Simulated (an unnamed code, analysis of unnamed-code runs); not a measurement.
# Charge state +1 of V_S (F centre) in MgS (Fm-3m), part 2 of 2

How does the lattice of MgS (Fm-3m) respond to V_S (F centre) at charge +1, and which states lie at the filling edge? The model is a cell of 64 host atoms with 1 S taken out.

unnamed code; plane-wave PAW DFT, PBE; relaxation and single points of a defect supercell at fixed charge in a uniform background.

So far: Starting point; Relaxation, PBE.

## (3) Single point

Level of this step: plane-wave PAW DFT, PBE; single point of a charged defect supercell on the structure relaxed with PBE (unnamed code).

This run also reports how far each state near the gap is spread, and the spin density at the nuclei.

Input file qp1_M1.point/input.yaml:

```yaml
crystal:
  checkpoint: "../qp1_M1.relax_smeared.run"
  host: checkpoint
total_charge: 1
basis:
  ecutwfc: 420
  xc_grid: 2
hamiltonian:
  xc: pbe
kpoints:
  mp_grid: { grid: [1, 1, 1] }
magnetization:
  spin_polarized: true
  initial_magnetization: 1
  spin_locking: { lock_magnetization: hard }
scf:
  occupations: { method: fermi_dirac, width: 0.01 }
  max_iter: 80
output:
  forces: true
  eigenvalues: true
  charged_corrections:
    epsilon: 5.41
    static_epsilon: 16.34
    defect_position: [0.25, 0.5, 0.5]
  eigenstates: { localisation: true }
  populations: true
  efg: {}
  band_densities: [{ bands: [v1, v1] }, { bands: [c1, c1] }]
  write_density: true
  write_potential: true
  volumetric_format: npy
checkpoint:
  read: "../qp1_M1.relax_smeared.run"
  write: "../qp1_M1.point.run"
  compress: false
  write_wavefunctions: false
  write_every: 100000
```

Run with:

```console
$ dft run input.yaml --threads 4 --pin off --max-ram 7536MiB --backend cpu --events-out ev --progress --plain --runs-dir out
```

Numbers of over 12 decimals in the logs are rounded to 6 here.

Log:

```text
[...]
Warning: at least one further symmetry operation maps every atom of the structure, as the run holds it, onto an atom to within 3.28e-5 (fractional), and is not used: no operation is sought that the atoms, as the run holds them, miss by more than 2.00e-5, [...]
crystal.checkpoint: the structure is that of <dir>, a `relax` run, at its step 4: its result, under pbe at a charge of 1 e; 63 atoms read, 0 with a starting moment; crystal.structure_sha256 for this input is
[...]
Crystal: 63 atoms, lattice volume = 1144.066 Å³
Basis set: ecut = 420 eV, 22335 PW (Γ), exchange–correlation on 144×144×144 points (8 copies of the dense FFT grid, shifted against one another)
Bands: 316, of which v1, the nominal top of the filled ones, is band 253 counted from 1 (252 counted from 0)
Symmetry: 1 space group operations
[...]
k-points: 1
[...]
Starting moments: Σ|m| = 1 μB on 63 of 63 sites; this step starts from the density that it was given
[...]
SCF iter   1: F=—  HF=-89620.635604 eV  |F-HF|=—  |Δ(HF+E_count)|=         —  Δρ=2.54e-7 (↑2.34e-7 ↓2.54e-7)  dr2=5.19e-9  dr2_m=2.28e-11  M=1.000 μB ∫|m|=1.068 μB  β_m=0.30  ethr=3.25e-12  ⟨swp⟩=5.0  Hψ=1567  notcnv=0
[...]
SCF iter   2: F=-89620.635604 eV  HF=-89620.635604 eV  |F-HF|=4.80e-10  |Δ(HF+E_count)|=  1.46e-10  Δρ=1.96e-7 (↑1.82e-7 ↓1.96e-7)  dr2=3.14e-9  dr2_m=1.26e-11  M=1.000 μB ∫|m|=1.068 μB  ethr=1.03e-12  ⟨swp⟩=5.5  Hψ=2397  notcnv=0
SCF 1 converged in 2 iterations: F = -89620.635604 eV  dr2 = 3.14e-9
[...]
SCF converged after 2 iterations
Magnetization: 1.0000 μB (253.0000 up, 252.0000 down)
Absolute magnetization: 1.0680 μB (∫|ρ↑−ρ↓|, with the PAW one-centre terms)
[...]
Per-site moments (μB) at R_I (Å): [(0.000686352, 1.076549), (0.00129519, 1.077376), (0.00390176, 1.075404), [... 60 left out ...]
Free energy (F): -89620.635604 eV
[...]
Internal energy: -89620.635604 eV  (E = F + TS)
E sigma→0 (E₀):  -89620.635604 eV
Fermi energy:    7.767318 (↑ 8.107816, ↓ 7.101903) eV
[...]
--- Forces (eV/Å), atoms counted from 1 ---
  atom   1  Mg    -0.00085970     0.00017745    -0.00009429
  atom   2  Mg    -0.00003710    -0.00018414     0.00010487
  [... 9 atoms left out ...]
  atom  12  Mg     0.00005295     0.00014534     0.00036366
  [... 6 atoms left out ...]
  atom  19  Mg     0.00027375    -0.00012040    -0.00013247
  [... 4 atoms left out ...]
  atom  24  S      0.00010505     0.00018834    -0.00013445
  atom  25  Mg     0.00011522     0.00032982     0.00021010
  [... 1 atom left out ...]
  atom  27  Mg     0.00018068     0.00030919    -0.00081733
  atom  28  Mg     0.00022538    -0.00044993    -0.00011706
  atom  29  S     -0.00014102    -0.00017813     0.00008415
  atom  30  S     -0.00009439    -0.00024554    -0.00001132
  atom  31  S     -0.00007647     0.00047629     0.00052568
  [... 24 atoms left out ...]
  atom  56  Mg    -0.00036130     0.00032967     0.00010794
  [... 7 atoms left out ...]
  max |Σ_I F_I| component: 1.71e-4 eV/Å
--- PAW observables at the nuclei: V_zz in 10²¹ V/m², potentials from the cell's mean, atoms counted from 1 ---
  [... 22 lines on atoms farther from the defect left out ...]
  atom  12  Mg V_zz =    +0.946530   η = 0.0026   by run symmetry: allowed
            electrostatic potential = -1100.543752 V   contact ρ = 7796.948515 e/Å³   contact ρ_s (e/Å³): all electrons +0.226139, valence +0.221191
  [... 12 lines on atoms farther from the defect left out ...]
  atom  19  Mg V_zz =    +0.946793   η = 0.0006   by run symmetry: allowed
[...]
atom  24  S  V_zz =    +1.779169   η = 0.3788   by run symmetry: allowed
[...]
atom  25  Mg V_zz =    +0.946597   η = 0.0014   by run symmetry: allowed
[...]
atom  27  Mg V_zz =    +0.946454   η = 0.0016   by run symmetry: allowed
[...]
atom  28  Mg V_zz =    +0.946784   η = 0.0000   by run symmetry: allowed
[...]
atom  29  S  V_zz =    +1.778542   η = 0.3789   by run symmetry: allowed
[...]
atom  30  S  V_zz =    +1.778819   η = 0.3787   by run symmetry: allowed
[...]
atom  31  S  V_zz =    +1.778181   η = 0.3800   by run symmetry: allowed
[...]
atom  56  Mg V_zz =    +0.946887   η = 0.0013   by run symmetry: allowed
[...]
--- Charged-cell corrections in eV (Makov–Payne, q = +1.000 e, ε = 5.410 of the electrons, 16.340 with the ions) ---
[...]
E_corr1          = +0.361032  (monopole, q²α_M/2εL)
  F Makov-Payne    = n/a  (the rows are of the electrons' constant alone; dft place-levels tells what screens the charge)
[...]
--- Band table (eV) ---
[...]
--- Löwdin populations: 63 sites ---
  site symbol       q [e]    m [muB]
     0     Mg      8.5631     0.0029
     1     Mg      8.5649     0.0030
  [... 9 atoms left out ...]
    11     Mg      8.6168     0.0602
  [... 6 atoms left out ...]
    18     Mg      8.6168     0.0602
  [... 4 atoms left out ...]
    23      S      7.2866     0.0085
    24     Mg      8.6168     0.0602
  [... 1 atom left out ...]
    26     Mg      8.6167     0.0601
    27     Mg      8.6167     0.0601
    28      S      7.2866     0.0085
    29      S      7.2866     0.0085
    30      S      7.2866     0.0085
  [... 24 atoms left out ...]
    55     Mg      8.6167     0.0601
  [... 7 atoms left out ...]
  spilling = 0.009083 (of n_electrons = 505.000000)
--- Band densities, each state counted as filled ---
  window                                       electrons  max residual (eV)  cut levels
  bands: [v1, v1]                    1.000000 + 1.000000             2.8e-5           0
  bands: [c1, c1]                    1.000000 + 1.000000             4.4e-6           2
```

The job ended after 11 s (4 threads of Intel Xeon 6975P-C (Granite Rapids), shared host; peak memory 2 GiB; 40 s of CPU time).

States next to the filling edge at the first k-point, on the run's own zero (eigenstates.tsv). The participation number counts the atoms that a state is spread over, of 63; bands count from 0.

```
spin  band  energy (eV)  occupation  participation  largest share on  share
down   246        5.524        1.00           27.0               S22   0.06
down   247        5.537        1.00           20.6               S31   0.07
down   248        5.537        1.00           20.6               S30   0.06
down   249        6.012        1.00           37.5               S47   0.03
down   250        6.012        1.00           37.5               S39   0.03
down   251        6.012        1.00           37.6                S7   0.04
down   252        8.181        0.00           23.1              Mg12   0.08
down   253        8.888        0.00           30.4               Mg1   0.06
down   254        8.888        0.00           30.4              Mg34   0.05
down   255        9.074        0.00           23.8               Mg2   0.07
down   256        9.973        0.00           53.0               S38   0.03
  up   247        5.532        1.00           20.6               S31   0.07
  up   248        5.532        1.00           20.6               S30   0.06
  up   249        6.007        1.00           37.4               S47   0.03
  up   250        6.007        1.00           37.4               S39   0.03
  up   251        6.007        1.00           37.5                S7   0.04
  up   252        7.354        1.00           15.8              Mg12   0.10
  up   253        8.868        0.00           30.4               Mg1   0.06
  up   254        8.868        0.00           30.4              Mg34   0.05
  up   255        8.987        0.00           22.6               Mg2   0.07
  up   256        9.897        0.00           56.2               S38   0.03
  up   257       10.133        0.00           16.4              Mg25   0.14
```

Under PBE at the zone centre alone, the highest filled state is spin up, spread over 16 of 63 atoms, and the lowest empty one, 0.83 eV above it, is spin down, spread over 23 of 63 atoms.

Valence electrons by atom (Löwdin), nearest atoms first, with the excess over far atoms of the same element, which can also hold differences between inequivalent host sites (the log counts sites from 0):

```
atom  distance from the centre (Å)  electrons  excess
Mg28                          2.71      8.617   0.053
Mg25                          2.71      8.617   0.053
Mg27                          2.71      8.617   0.053
Mg19                          2.71      8.617   0.053
Mg56                          2.72      8.617   0.053
Mg12                          2.72      8.617   0.053
 S30                          3.64      7.287  -0.004
 S31                          3.64      7.287  -0.004
```

The atoms' spheres hold 0.24 of the 1 μB, none over 0.02 μB.

Isotropic hyperfine couplings from the contact spin densities (Fermi contact term with core polarisation, no dipolar part), the largest:

```
atom  isotope  distance from the centre (Å)  contact spin density (e/Å³)  A (MHz)
  S7      33S                          7.39                        0.545     27.8
 S46      33S                          7.39                        0.545     27.8
 S54      33S                          7.39                        0.545     27.8
Mg19     25Mg                          2.71                        0.226     -9.2
Mg25     25Mg                          2.71                        0.226     -9.2
Mg12     25Mg                          2.72                        0.226     -9.2
Mg56     25Mg                          2.72                        0.226     -9.2
Mg28     25Mg                          2.71                        0.226     -9.2
Mg27     25Mg                          2.71                        0.226     -9.2
  S8      33S                          3.65                        0.153      7.8
```

Spin density in the ac plane at fractional y = 0.500, through the centre, with atoms of Mg and S within 0.45 Å of it.

Ten even steps from '_' (-0.07 × 1e-2 e/Å³) to '@' (3.54 × 1e-2 e/Å³), each cell a mean:
```
__________________________________________________________
__________________________________________________________
__________________________________________________________
______________________________......________________......
______________________________......________________......
__________________________________________________________
____________..__..________________________________________
________..::--==--::..____________________________________
______..--==******==--..__________________________________
____..--++**##%%%%**++--::________________________________
__..--++##%%@@@@@@%%##++--..______________________________
__..==**%%@@@@@@@@@@%%**==..______________________________
__..==**##%%@@@@@@%%##**==..______________________________
__..::==**##%%@@%%##**==::..______________________________
____..::==++######**==::..________________________________
______..::--++++++--::..__________________________________
__________..::::::..______________________________________
__..______________________..______________________________
______________..________________....________________....__
______________________________......________________......
________________________________..____________________..__
__________________________________________________________
__________________________________________________________
__________________________________________________________
```
Columns run along a (10.5 Å), rows up along c (10.5 Å). Atoms in or near the plane, at fractional coordinates: Mg at (0.00, 0.00), Mg at (0.25, 0.24), S at (0.00, 0.25), S at (0.25, 0.00), Mg at (0.99, 0.50), Mg at (0.25, 0.76), S at (0.00, 0.75), Mg at (0.50, 0.00), Mg at (0.75, 0.25), S at (0.50, 0.25), S at (0.75, 0.00), Mg at (0.51, 0.50), Mg at (0.75, 0.75), S at (0.50, 0.75) and more.

Valence density in the ac plane at fractional y = 0.500, through the centre, with atoms of Mg and S within 0.45 Å of it. It is the smooth field of the valence electrons, not physical close to the nuclei.

Ten steps, logarithmic in the rise over the least value, from '_' (0 e/Å³) to '@' (23 e/Å³), each cell a mean:
```
%%++......----------::....++%%##--__..::--------::..__--##
::..____..::------::..____..::::______..::----::..______::
..________..........________....________........__________
::::..______......______..::::::..__________..________..::
----::..__..++##++..__..::------::..____::++++::____..::--
::----::..::%%@@%%--....----::----::....++@@@@++....::----
::----......++##**..__..----::----::..__==%%%%==__..::----
----::..______....____..::------::..____..::::..____..::--
::....__________________....::....________....________....
..__________________________....______....::::::..______..
++::______________________::++++::__..::--------::..__::++
@@++______________________++@@@@**....::--::::--::....++@@
%%==______________________==%%%%++....::--------::....==%%
::..______________________..::::..____..::----::..____..::
....______________________......________........________..
::::..__________________..::::::....______....______....::
----::..____--==--____..::--------..____::++++::____..----
..----::..::##@@##--....----::----::....++@@@@++....::----
------....::##@@##::__..----------::..__==%%%%==__..::----
--::::..____::==::____..::::----::..______::::______..::--
....________......________........________....________....
..________..::::::..__________________....::::::..________
++--____..::------::..____--++++..__..::--------::..__..==
@@##::..::----::----::....**@@@@==__..::--::::--::....==%%
```
Columns run along a (10.5 Å), rows up along c (10.5 Å). Atoms in or near the plane, at fractional coordinates: Mg at (0.00, 0.00), Mg at (0.25, 0.24), S at (0.00, 0.25), S at (0.25, 0.00), Mg at (0.99, 0.50), Mg at (0.25, 0.76), S at (0.00, 0.75), Mg at (0.50, 0.00), Mg at (0.75, 0.25), S at (0.50, 0.25), S at (0.75, 0.00), Mg at (0.51, 0.50), Mg at (0.75, 0.75), S at (0.50, 0.75) and more.

Electrostatic potential energy in the ac plane at fractional y = 0.500, through the centre, with atoms of Mg and S within 0.45 Å of it. With pseudopotentials it is smooth inside the atoms' cores, unlike the true potential.

Values in eV, 13 rows by 16 columns, each cell a mean:
```
-29   1   5 -17 -21   0   5 -20 -30   0   5 -17 -21   0   5 -20
  5   8   9   5   3   8   9   6   5   8   9   6   5   8   9   6
-20   0   4 -25 -36  -1   5 -16 -19   2   5 -20 -30   1   6 -14
-25  -6   4 -26 -37  -1   2 -24 -26  -2   3 -30 -43  -2   4 -22
  1   8   9   5   4   8   9   3   1   8   8   4   3   7   9   3
-12   5   9  10  10  10   7  -6 -17   2   7  -9 -13   4   5 -12
-45  -1   9  10  10  10   4 -29 -56  -9   2 -25 -27  -6   0 -44
 -3   6  10  10   9  10   8   1  -5   5   8  -1  -5   7   7  -2
 -7   6   8   2   0   6   8  -3  -6   7   7   0  -3   6   8  -2
-26  -8   3 -35 -48  -3   1 -26 -27  -4   3 -37 -52  -3   3 -25
-12   4   6 -14 -22   2   7  -8 -11   5   6  -9 -16   3   8  -6
  3   7   9   4   2   8   8   4   3   7   9   4   2   8   8   4
-42  -2   4 -23 -25  -3   4 -30 -43  -2   3 -22 -26  -3   3 -31
```
Columns run along a (10.5 Å; values clipped at the 3rd and 97th percentile), rows up along c (10.5 Å). Atoms in or near the plane, at fractional coordinates: Mg at (0.00, 0.00), Mg at (0.25, 0.24), S at (0.00, 0.25), S at (0.25, 0.00), Mg at (0.99, 0.50), Mg at (0.25, 0.76), S at (0.00, 0.75), Mg at (0.50, 0.00), Mg at (0.75, 0.25), S at (0.50, 0.25), S at (0.75, 0.00), Mg at (0.51, 0.50), Mg at (0.75, 0.75), S at (0.50, 0.75) and more.

From the caveats of place-levels on the PBE run of this state at the zone centre alone, each cut to its opening words:

- charge +1 (1 μB): it parts from the run at its places by a charge that spreads by about 1.9 Å along one vector (1.8 Å or more is wide), by its potential at epsilon 5.41, taken [...]
- charge +1 (1 μB): its only k-point is the zone centre, where a defect's energies can be off by tenths of an eV or more
- charge +1 (1 μB): flagged: stability check not made

## (4) Results

- charge: +1
- total moment: 1.00 μB, locked in the input
- energy gained in the first finished relaxation of this state as set up: 0.71 eV, from the randomly displaced start
- largest displacement from the ideal sites: 0.10 Å
- atoms nearest to the centre: Mg 2.71, Mg 2.71, Mg 2.71, Mg 2.71, Mg 2.72, Mg 2.72 Å
- highest filled state at the first k-point: spin up, spread over 16 of 63 atoms
- lowest empty state at the first k-point: 0.83 eV above it, spin down, spread over 23 of 63 atoms

At charge +1 the cell relaxes by 0.71 eV from its start (a figure that depends in part on that start) in its first finished relaxation; after the last one (PBE) atoms stand up to 0.10 Å from the ideal sites; at the first k-point the highest filled state is spread over 16 of 63 atoms and the lowest empty one lies 0.83 eV above it. place-levels (PBE) holds charge +1 at 1 μB. The energy fell by 0.708 eV from the randomly displaced start; against the sites as typed, Mg27 ends farthest off, by 0.10 Å, once the mean shift is taken out. Against a neutral run at the same places, place-levels reads the difference in charge as wide (1.92 Å where it is widest against the cell, wide from 1.81 Å); the carrier so read can be that of either run. Under PBE the spin or a carrier reads as spread out; as far as it is, those hyperfine couplings shrink as the cell grows and aren't those of a centre alone. What this leaves open: sampling at the zone centre alone can move energies of charged and open-shell states by tenths of an eV or more in cells of this size; PBE makes the gap too small and tends to spread out bound carriers.

[Logs are printed without paths, hosts, clocks, repeated set-up lines and the standing remarks that a program may print on its own settings, such as how far it seeks lower states.]

[Hosts, paths, dates, database ids (printed as entryN), source tags and the programs' standing remarks are cut or masked in the printed files.]

[A defect's name tells the site on which it was built; relaxed atoms can leave that site.]

[For some hosts the program warned that the k-mesh of the response run may be too coarse for force constants and the static dielectric constant; such warnings are not shown here.]
